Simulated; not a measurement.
The crystal is SrHfO3 (P4mm).

```yaml
crystal:
  lattice:
    - [4.13811, 0.00000, 0.00000]
    - [0.00000, 4.13811, 0.00000]
    - [0.00000, 0.00000, 4.14674]
  atoms:
    - { symbol: Sr, position: [0.50000, 0.50000, 0.51482] }
    - { symbol: Hf, position: [0.00000, 0.00000, 0.99282] }
    - { symbol: O, position: [0.50000, 0.00000, 0.97522] }
    - { symbol: O, position: [0.00000, 0.50000, 0.97522] }
    - { symbol: O, position: [0.00000, 0.00000, 0.48593] }
```

The cell and positions are those that the Materials Project relaxed with its own functionals (PBE, PBE+U or r2SCAN), kept fixed. Spin-orbit coupling is left out unless a run names it.

Gaps computed with an electronic-structure code without a self-energy: LDA 3.61 eV, HSE06 5.33 eV and PBE0 6.09 eV.

Question: Estimate the G0W0@LDA gap with 4×4×4 mesh, 562 empty bands, screening to 230 eV, PAW set soft_1 files.

About 5.48 eV: on its mesh the run moves the gap from 3.61 eV by +1.87 eV. Among the scalar-relativistic levels given, HSE06 is nearest (−0.15 eV). Bands and cutoff are finite, so the gap is not at the basis limit. The miss can reach some tenths of an eV and take either sign; the mesh is an error of its own. The 4×4×4 mesh is coarse for this cell (its supercell is 17 Å along the shortest edge). The RPA ε∞ on it, from the LDA start, is 4.39; such meshes misread the long-range screening, most where the gap is narrow. The many-body steps are scalar-relativistic: spin-orbit coupling is not in them.

Measured cost of this study's runs, whether or not they are used above (SrHfO3, 5 atoms), all on 1 × NVIDIA H100 80GB HBM3 (shared by up to 6 runs) with 3 threads of AMD EPYC 7R13 (Zen 3), shared host:

| run | level | k-mesh | cutoff | empty bands | screening cutoff | frequencies | runs | wall time |
| --- | --- | --- | --- | --- | --- | --- | --- | --- |
| SCF and bands | LDA | 6×6×6 | 420 eV | – | – | – | 1 | 7.1 s |
| G0W0 | LDA | 4×4×4 | 420 eV to 930 eV | 74 to 562 | 60 eV to 230 eV | contour deformation; plasmon pole | 6 | 15 to 38 s each |
| SCF and bands | HSE06 | 4×4×4 | 420 eV | – | – | – | 1 | 21 s |
| SCF and bands | LDA, spin-orbit | 6×6×6 | 420 eV | – | – | – | 1 | 12 s |
| G0W0 | HSE06 | 4×4×4 | 420 eV | 261 | 138 eV | contour deformation | 1 | 47 s |
| SCF and optical response | LDA | 6×6×6 | 420 eV | – | – | – | 1 | 50 s |
| dielectric response | LDA | 6×6×6 | 420 eV | – | – | – | 1 | 38 s |
| G0W0 (altered settings) | LDA | 4×4×4 | 420 eV | 53 | 100 eV | contour deformation | 1 | 15 s |
| SCF and bands | PBE0 | 4×4×4 | 420 eV | – | – | – | 1 | 19 s |
| G0W0 | PBE0 | 4×4×4 | 420 eV | 261 | 138 eV | contour deformation | 1 | 51 s |

[Paths, hosts, dates, memory and timing lines, banners, echoed tables and standing remarks are left out of the program output.]

[Logs are printed without paths, hosts, clocks, repeated set-up lines and the standing remarks that a program may print on its own settings, such as how far it seeks lower states.]

[Runs of the session that timed out or met a known fault of the program may be left out.]

[Cells called generated may have been cut or substituted from an entry of the Crystallography Open Database or the Materials Project.]

[Hosts, paths, dates, database ids (printed as entryN), source tags and the programs' standing remarks are cut or masked in the printed files.]
